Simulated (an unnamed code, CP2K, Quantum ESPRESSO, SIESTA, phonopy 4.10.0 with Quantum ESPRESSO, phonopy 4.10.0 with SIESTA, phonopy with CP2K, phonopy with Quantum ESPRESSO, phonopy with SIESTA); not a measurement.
# BN (P6_3mc): zone-centre modes from displaced atoms

Aim: the zone-centre modes of BN (P6_3mc) from the forces on displaced atoms, in more than one program.

Method: DFT LDA, plane waves, GBRV ultrasoft pseudopotentials (first level), in Quantum ESPRESSO 7.5.

Most raw output is cut from this account.

## 1. Set-up

The structure is hexagonal, space group P6_3mc (No. 186). Conventional cell: a = 2.554 Å, b = 2.554 Å, c = 4.227 Å, α = 90.00°, β = 90.00°, γ = 120.00°. Nearest to B lie 4 N at 1.57 to 1.58 Å. Nearest to N lie 4 B at 1.57 to 1.58 Å. Farther neighbours and most contacts between anions are not listed.

## 2. A probe with smearing

A cheap run with smearing and empty bands tells whether the crystal has a gap, which sets the smearing width and the k meshes later on.

This step: DFT LDA, scalar-relativistic, plane waves, PAW; PAW set soft_1 (unnamed code).

Contents of input.yaml:

```yaml
crystal:
  lattice:
    - [2.5539396, 0.0, 0.0]
    - [-1.2769698, 2.21177657, 0.0]
    - [0.0, 0.0, 4.226855]
  atoms:
    - { symbol: B, position: [0.66666667, 0.33333333, 0.999724] }
    - { symbol: B, position: [0.33333333, 0.66666667, 0.499724] }
    - { symbol: "N", position: [0.66666667, 0.33333333, 0.625276] }
    - { symbol: "N", position: [0.33333333, 0.66666667, 0.125276] }
kpoints:
  mp_grid: { grid: [9, 9, 4] }
hamiltonian:
  xc: lda
  pseudopotentials: { kind: paw, paw: { folder: soft_1 }, xc_functional: pbe }
scf:
  occupations: { method: gaussian, width: 0.1 }
output:
  forces: true
  stress: true
  eigenvalues: true
```

Launch:

```bash
dft run input.yaml --threads 4 --pin off --max-ram 9216MiB --backend cpu --events-out ev --progress --plain --runs-dir out
```

The job ended after 0.4 s (4 threads of Arm Neoverse V2, shared host; peak memory 0.26 GiB).

Numbers from this step:

```yaml
pressure: -13.93 GPa
gap_on_the_k_mesh: 4.984 eV
volume_per_atom: 5.969 Å³
```

A gap of 5.0 eV opens on this mesh, so the crystal is taken as an insulator; the start stands at -14 GPa.

## 3. The level's own cell, Quantum ESPRESSO LDA

A level has its own equilibrium cell, which is sought here; levels that aren't relaxed below take the first one's cell. Plane waves with GBRV ultrasoft potentials: the basis doesn't move with the atoms and converges with the cutoff.

This step: DFT LDA, plane waves, GBRV ultrasoft pseudopotentials (Quantum ESPRESSO 7.5).

Contents of relax.py:

```python
import os
import numpy as np
from ase.io import read, write
from ase.calculators.espresso import Espresso, EspressoProfile
from ase.constraints import FixSymmetry
from ase.optimize import BFGS
from ase.filters import FrechetCellFilter

def calculator(label):
    return Espresso(profile=EspressoProfile(command='mpirun -n 4 pw.x -nk 4', pseudo_dir=os.path.abspath('pseudo')), directory=label,
                    pseudopotentials={'B': 'B.upf', 'N': 'N.upf'}, kpts=(9, 9, 6),
                    input_data=dict(ecutwfc=61.0, ecutrho=366.0, occupations='smearing', smearing='gaussian', degauss=0.002, conv_thr=1e-10,
                                    mixing_beta=0.7, electron_maxstep=200, tprnfor=True, tstress=True, disk_io='none'))

atoms = read('POSCAR')
atoms.set_constraint(FixSymmetry(atoms, symprec=1e-3))
atoms.calc = calculator('relax')
opt = BFGS(FrechetCellFilter(atoms), trajectory='relax.traj')
if not opt.run(fmax=0.002, steps=80):
    raise RuntimeError('relaxation not converged')
print('cell', atoms.cell.cellpar().round(4), 'volume per atom', round(atoms.get_volume() / len(atoms), 4))
```

Contents of POSCAR:

```
B  N 
 1.0000000000000000
     2.5539396000000001    0.0000000000000000    0.0000000000000000
    -1.2769698000000000    2.2117765700000001    0.0000000000000000
     0.0000000000000000    0.0000000000000000    4.2268549999999996
 B   N  
   2   2
Direct
  0.6666666700000000  0.3333333300000000  0.9997239999999998
  0.3333333300000000  0.6666666700000000  0.4997239999999999
  0.6666666700000000  0.3333333300000000  0.6252759999999999
  0.3333333300000000  0.6666666700000000  0.1252760000000000
```

Launch:

```bash
python relax.py
```

The steps of the relaxation:

```
step  energy less that of the first step (eV)  largest force (eV/Å)  volume (Å³)
   1                                   0.0000                0.0204        23.88
   2                                  -0.0086                0.0034        23.76
   3                                  -0.0304                0.0358        23.08
   4                                  -0.0305                0.0113        23.09
   5                                  -0.0305                0.0005        23.09
```

```
conventional cell, symmetrised  before  after  change
                         a (Å)   2.554  2.526  -1.1 %
                         b (Å)   2.554  2.526  -1.1 %
                         c (Å)   4.227  4.179  -1.1 %
              volume (Å³/atom)    5.97   5.77  -3.3 %
```

The relaxed structure:

```
CELL_PARAMETERS angstrom
2.52592 0.00000 0.00000
-1.26296 2.18751 0.00000
0.00000 0.00000 4.17900
ATOMIC_POSITIONS crystal
B 0.66667 0.33333 0.99970
B 0.33333 0.66667 0.49970
N 0.66667 0.33333 0.62530
N 0.33333 0.66667 0.12530
```

Worked out from the results:

| Property | Result |
| --- | --- |
| volume per atom | 5.773 Å³ |

The cutoff is raised for this step, since the stress converges more slowly than the forces and a low one would shrink the cell.

## 4. Displaced cells, Quantum ESPRESSO LDA (own cell)

At the zone centre all cells move alike, so single atoms of the unit cell are moved, by 0.02 Å along the few directions that symmetry leaves unlike.

Contents of forces.py:

```python
import os
import numpy as np
from ase.io import read, write
from ase.calculators.espresso import Espresso, EspressoProfile
from glob import glob

def calculator(label):
    return Espresso(profile=EspressoProfile(command='mpirun -n 4 pw.x -nk 4', pseudo_dir=os.path.abspath('pseudo')), directory=label,
                    pseudopotentials={'B': 'B.upf', 'N': 'N.upf'}, kpts=(9, 9, 6),
                    input_data=dict(ecutwfc=45.0, ecutrho=270.0, occupations='smearing', smearing='gaussian', degauss=0.002, conv_thr=1e-10,
                                    mixing_beta=0.7, electron_maxstep=200, tprnfor=True, tstress=False, disk_io='none'))

forces = []
for name in sorted(glob('POSCAR-*')):
    atoms = read(name, format='vasp')
    atoms.calc = calculator(name.replace('POSCAR', 'disp'))
    forces.append(atoms.get_forces())
    print(name, 'energy', round(atoms.get_potential_energy(), 6), 'eV  largest force', round(float(abs(forces[-1]).max()), 5), 'eV/A', flush=True)
np.save('forces.npy', np.array(forces))
```

Contents of POSCAR:

```
B  N 
 1.0000000000000000
     2.5259152398341369    0.0000000000000000    0.0000000000000000
    -1.2629576199170685    2.1875067655026261    0.0000000000000000
     0.0000000000000000    0.0000000000000000    4.1789993999999995
 B   N  
   2   2
Direct
  0.6666666666666667  0.3333333333333333  0.9997027000000002
  0.3333333333333334  0.6666666666666666  0.4997027000000001
  0.6666666666666667  0.3333333333333333  0.6252972999999999
  0.3333333333333334  0.6666666666666666  0.1252973000000000
```

Contents of displace.py:

```python
import phonopy
from phonopy.interface.calculator import read_crystal_structure, write_supercells_with_displacements

cell, info = read_crystal_structure('POSCAR', interface_mode='vasp')
ph = phonopy.Phonopy(cell, supercell_matrix=[1, 1, 1], primitive_matrix='P')
ph.generate_displacements(distance=0.02)
write_supercells_with_displacements('vasp', ph.supercell, ph.supercells_with_displacements)
ph.save('phonopy_disp.yaml')
print(len(ph.supercells_with_displacements), 'displaced supercells of', len(ph.supercell), 'atoms')
```

Launch:

```bash
python displace.py
python forces.py
```

The largest force components lie between 0.61 and 0.68 eV/Å. The forces are taken at 45 Ry, well under the cutoff of the relaxation, so they carry a larger basis error.

## 5. From forces to phonons, Quantum ESPRESSO LDA (own cell)

Forces over shifts give the constants, symmetry fills in the rest, and the drift of the forces is removed so that the acoustic modes vanish at Γ.

Contents of phonons.py:

```python
import numpy as np
import phonopy

ph = phonopy.load('phonopy_disp.yaml', produce_fc=False, is_nac=False)
f = np.load('forces.npy')
ph.forces = f - f.mean(axis=1, keepdims=True)
ph.produce_force_constants()
ph.symmetrize_force_constants()
ph.run_qpoints([[0, 0, 0]])
print('THz', np.round(ph.qpoints.frequencies[0], 3))
ph.set_irreps([0, 0, 0], degeneracy_tolerance=0.05)
ph.show_irreps()
```

Launch:

```bash
python phonons.py
```

Worked out from the results:

- highest optical zone-centre mode (no LO-TO term): 1134 cm⁻¹
- lowest optical zone-centre mode: 474.9 cm⁻¹

No LO-TO term; unit eigenvectors of the mass-weighted matrix. Modes at Γ, with each element's share of the kinetic energy:

| mode | frequency (cm⁻¹) | B % | N % |
| --- | --- | --- | --- |
| 1 | 0.0 | 44 | 56 |
| 2 | 0.0 | 44 | 56 |
| 3 | 0.0 | 44 | 56 |
| 4 | 474.9 | 40 | 60 |
| 5 | 474.9 | 40 | 60 |
| 6 | 984.1 | 60 | 40 |
| 7 | 984.1 | 60 | 40 |
| 8 | 984.1 | 21 | 79 |
| 9 | 1048.4 | 56 | 44 |
| 10 | 1081.0 | 56 | 44 |
| 11 | 1081.0 | 56 | 44 |
| 12 | 1134.2 | 79 | 21 |

Displacements in mode 4 (474.9 cm⁻¹), the largest set to 1:
```
B1   0.00 -0.93  0.00
B2   0.00  0.93  0.00
N3   0.00  1.00  0.00
N4   0.00 -1.00  0.00
```

Displacements in mode 6 (984.1 cm⁻¹), the largest set to 1:
```
B1  -0.18 -1.00  0.00
B2   0.18  1.00  0.00
N3  -0.13 -0.72  0.00
N4   0.13  0.72  0.00
```

The lowest optical mode at Γ lies at 475 cm⁻¹.

## 6. Relaxing the cell, SIESTA LDA TZP

A level has its own equilibrium cell, which is sought here; levels that aren't relaxed below take the first one's cell. Strictly confined atomic orbitals (TZP) keep the basis small; forces then carry an error of the basis and a ripple from the real-space grid.

This step: DFT LDA, numerical atomic orbitals (TZP), PseudoDojo norm-conserving pseudopotentials converted to PSML (SIESTA 5.4.2).

Contents of relax.py:

```python
import os
import numpy as np
from ase.io import read, write
from ase.units import Rydberg
from ase.calculators.siesta import Siesta
from ase.calculators.siesta.parameters import Species
from ase.constraints import FixSymmetry
from ase.optimize import BFGS
from ase.filters import FrechetCellFilter

def calculator(label):
    return Siesta(label='siesta', directory=label, command='mpirun -n 4 siesta < PREFIX.fdf > PREFIX.out', xc='PW92', basis_set='TZP',
                  energy_shift=0.01 * Rydberg, mesh_cutoff=800 * Rydberg, spin='non-polarized', pseudo_path=os.path.abspath('pseudo'), symlink_pseudos=True,
                  species=[Species(symbol=e, basis_set='TZP', pseudopotential=e + '.psml') for e in ['B', 'N']],
                  fdf_arguments={'kgrid.MonkhorstPack': ['9 0 0 0.0', '0 9 0 0.0', '0 0 6 0.0'], 'SCF.DM.Tolerance': 1e-6, 'MaxSCFIterations': 200, 'SCF.MustConverge': True,
                                 'ElectronicTemperature': '0.01 eV', 'SCF.Mixer.Weight': 0.2, 'SCF.Mixer.History': 8, 'Diag.ParallelOverK': True,
                                 'Grid.CellSampling': ['0.5 0.5 0.0', '0.5 0.0 0.5', '0.0 0.5 0.5']})

atoms = read('POSCAR')
atoms.set_constraint(FixSymmetry(atoms, symprec=1e-3))
atoms.calc = calculator('relax')
opt = BFGS(FrechetCellFilter(atoms), trajectory='relax.traj')
if not opt.run(fmax=0.002, steps=80):
    raise RuntimeError('relaxation not converged')
print('cell', atoms.cell.cellpar().round(4), 'volume per atom', round(atoms.get_volume() / len(atoms), 4))
```

POSCAR is that of step 4.

Launch:

```bash
python relax.py
```

Relaxation path:

```csv
step,energy less that of the first step (eV),largest force (eV/Å),volume (Å³)
1,0.0000,0.0162,23.09
2,-0.0002,0.0037,23.11
3,-0.0007,0.0199,23.20
4,-0.0007,0.0083,23.21
5,-0.0007,0.0005,23.21
```

```
conventional cell, symmetrised  before  after  change
                         a (Å)   2.526  2.530  +0.2 %
                         b (Å)   2.526  2.530  +0.2 %
                         c (Å)   4.179  4.186  +0.2 %
              volume (Å³/atom)    5.77   5.80  +0.5 %
```

Final coordinates:

```xyz
4
Lattice="2.5302 0.0000 0.0000 -1.2651 2.1912 0.0000 0.0000 0.0000 4.1860" Properties=species:S:1:pos:R:3 pbc="T T T"
B     1.2651    0.7304    4.1845
B     0.0000    1.4608    2.0915
N     1.2651    0.7304    2.6178
N     0.0000    1.4608    0.5247
```

Numbers from this step:

```yaml
volume_per_atom: 5.802 Å³
```

Its volume is 0.5 % above that of the first level.

## 7. Forces on displaced atoms, SIESTA LDA TZP (own cell)

Contents of forces.py:

```python
import os
import numpy as np
from ase.io import read, write
from ase.units import Rydberg
from ase.calculators.siesta import Siesta
from ase.calculators.siesta.parameters import Species
from glob import glob

def calculator(label):
    return Siesta(label='siesta', directory=label, command='mpirun -n 4 siesta < PREFIX.fdf > PREFIX.out', xc='PW92', basis_set='TZP',
                  energy_shift=0.01 * Rydberg, mesh_cutoff=800 * Rydberg, spin='non-polarized', pseudo_path=os.path.abspath('pseudo'), symlink_pseudos=True,
                  species=[Species(symbol=e, basis_set='TZP', pseudopotential=e + '.psml') for e in ['B', 'N']],
                  fdf_arguments={'kgrid.MonkhorstPack': ['9 0 0 0.0', '0 9 0 0.0', '0 0 6 0.0'], 'SCF.DM.Tolerance': 1e-6, 'MaxSCFIterations': 200, 'SCF.MustConverge': True,
                                 'ElectronicTemperature': '0.01 eV', 'SCF.Mixer.Weight': 0.2, 'SCF.Mixer.History': 8, 'Diag.ParallelOverK': True,
                                 'Grid.CellSampling': ['0.5 0.5 0.0', '0.5 0.0 0.5', '0.0 0.5 0.5']})

forces = []
for name in sorted(glob('POSCAR-*')):
    atoms = read(name, format='vasp')
    atoms.calc = calculator(name.replace('POSCAR', 'disp'))
    forces.append(atoms.get_forces())
    print(name, 'energy', round(atoms.get_potential_energy(), 6), 'eV  largest force', round(float(abs(forces[-1]).max()), 5), 'eV/A', flush=True)
np.save('forces.npy', np.array(forces))
```

Contents of POSCAR:

```
B  N 
 1.0000000000000000
     2.5301972278373732    0.0000000000000000    0.0000000000000000
    -1.2650986139186862    2.1912150758921283    0.0000000000000000
     0.0000000000000000    0.0000000000000000    4.1860452999999991
 B   N  
   2   2
Direct
  0.6666666666666666  0.3333333333333333  0.9996421999999999
  0.3333333333333333  0.6666666666666666  0.4996422000000000
  0.6666666666666666  0.3333333333333333  0.6253540000000000
  0.3333333333333333  0.6666666666666666  0.1253540000000000
```

displace.py is that of step 4.

Launch:

```bash
python displace.py
python forces.py
```

Numbers from this step:

| Item | Value |
| --- | --- |
| net force left over, by displaced cell | 4.60e-4, 3.10e-4, 3.20e-4, 2.00e-4 eV/Å |

The largest force components lie between 0.62 and 0.69 eV/Å.

## 8. Force constants by phonopy, SIESTA LDA TZP (own cell)

phonons.py is that of step 5.

Launch:

```bash
python phonons.py
```

Worked out from the results:

- highest optical zone-centre mode (no LO-TO term): 1133 cm⁻¹
- lowest optical zone-centre mode: 473.7 cm⁻¹

No LO-TO term; unit eigenvectors of the mass-weighted matrix. Modes at Γ, with each element's share of the kinetic energy:

```
mode  frequency (cm⁻¹)  B %  N %
   1               0.0   44   56
   2               0.0   44   56
   3               0.0   44   56
   4             473.7   41   59
   5             473.7   41   59
   6             992.5   22   78
   7            1000.2   59   41
   8            1000.2   59   41
   9            1066.2   56   44
  10            1096.4   56   44
  11            1096.4   56   44
  12            1133.4   78   22
```

The highest optical mode goes from 1134.2 cm⁻¹ in the first level to 1133.4 cm⁻¹, in a cell 0.5 % larger.

## 9. Side by side: Quantum ESPRESSO LDA GBRV ultrasoft 45 (own cell) and SIESTA LDA TZP (own cell)

Modes are matched by rank at each shared wavevector, so modes of unlike symmetry can be paired where their order differs.

Numbers from this step:

```
root-mean-square difference : 12.39 cm⁻¹
largest difference          : 17.84 cm⁻¹
```

Mode numbers are those of the first run; the acoustic modes at Γ are left out. Frequencies side by side, by row:

```csv
q (reciprocal lattice),mode,Quantum ESPRESSO LDA GBRV ultrasoft 45 (own cell) (cm⁻¹),SIESTA LDA TZP (own cell) (cm⁻¹)
0 0 0,4,474.9,473.7
0 0 0,5,474.9,473.7
0 0 0,6,984.1,992.5
0 0 0,7,984.1,1000
0 0 0,8,984.1,1000
0 0 0,9,1048,1066
0 0 0,10,1081,1096
0 0 0,11,1081,1096
0 0 0,12,1134,1133
```

The largest difference on the solved modes is 17.8 cm⁻¹, 1.6 % of the first level's highest frequency, between 1048 and 1066 cm⁻¹ as paired by rank.

## 10. Atoms to rest in the given cell, CP2K LDA DZVP-MOLOPT-SR-GTH

The cell is kept, and the atoms are brought to rest at this level, so that the force constants belong to its own geometry. Gaussian orbitals (DZVP-MOLOPT-SR-GTH) carry the states and a plane-wave grid the density; both limit the forces.

This step: DFT LDA, Gaussian and plane waves, DZVP-MOLOPT-SR-GTH basis, GTH pseudopotentials (CP2K 2026.2).

Contents of relax.py:

```python
import os
import numpy as np
from ase.io import read, write
from ase.units import Rydberg
from ase.calculators.cp2k import CP2K
from ase.constraints import FixSymmetry
from ase.optimize import BFGS

INP = '''&FORCE_EVAL
 &DFT
  &XC
   &XC_FUNCTIONAL PADE
   &END
  &END
  &MGRID
   REL_CUTOFF 60
  &END
  &QS
   EPS_DEFAULT 1E-12
  &END
  &KPOINTS
   SCHEME MONKHORST-PACK 9 9 6
   GAMMA_CENTERED T
  &END
  &SCF
   EPS_SCF 2E-8
   SCF_GUESS ATOMIC
   ADDED_MOS 8
   &DIAGONALIZATION
   &END
   &MIXING
    METHOD BROYDEN_MIXING
    ALPHA 0.2
    NBUFFER 10
   &END
   &SMEAR
    METHOD FERMI_DIRAC
    ELECTRONIC_TEMPERATURE 300
   &END
  &END
 &END
&END'''

def calculator(label):
    return CP2K(command='mpirun -n 4 cp2k.psmp -s', label=label, xc=None, basis_set='DZVP-MOLOPT-SR-GTH', basis_set_file='BASIS_MOLOPT',
                potential_file='GTH_POTENTIALS', pseudo_potential='GTH-PADE', cutoff=1200 * Rydberg, max_scf=200,
                stress_tensor=False, print_level='MEDIUM', inp=INP)

atoms = read('POSCAR')
atoms.set_constraint(FixSymmetry(atoms, symprec=1e-3))
atoms.calc = calculator('relax')
opt = BFGS(atoms, trajectory='relax.traj')
if not opt.run(fmax=0.002, steps=80):
    raise RuntimeError('relaxation not converged')
print('cell', atoms.cell.cellpar().round(4), 'volume per atom', round(atoms.get_volume() / len(atoms), 4))
```

Contents of POSCAR:

```
B  N 
 1.0000000000000000
     2.5259152398341369    0.0000000000000000    0.0000000000000000
    -1.2629576199170685    2.1875067655026261    0.0000000000000000
     0.0000000000000000    0.0000000000000000    4.1789993999999995
 B   N  
   2   2
Direct
  0.6666666666666667  0.3333333333333333  0.9997027000000002
  0.3333333333333334  0.6666666666666666  0.4997027000000001
  0.6666666666666667  0.3333333333333333  0.6252972999999999
  0.3333333333333334  0.6666666666666666  0.1252973000000000
```

Launch:

```bash
python relax.py
```

Hardly anything moved in the relaxation; the energy changed by under 0.2 meV an atom.

Numbers from this step:

| Quantity | Value |
| --- | --- |
| volume per atom | 5.773 Å³ |

The free energy falls by 0.0 meV an atom, and the optimiser's largest gradient ends at 4.3e-4 eV/Å.

(Part 1 of 2 ends here.)

[Host names and launcher messages were left out of these logs when they were recorded.]

[Logs are printed without paths, hosts, clocks, repeated set-up lines and the standing remarks that a program may print on its own settings, such as how far it seeks lower states.]

[Hosts, paths, dates, database ids (printed as entryN), source tags and the programs' standing remarks are cut or masked in the printed files.]
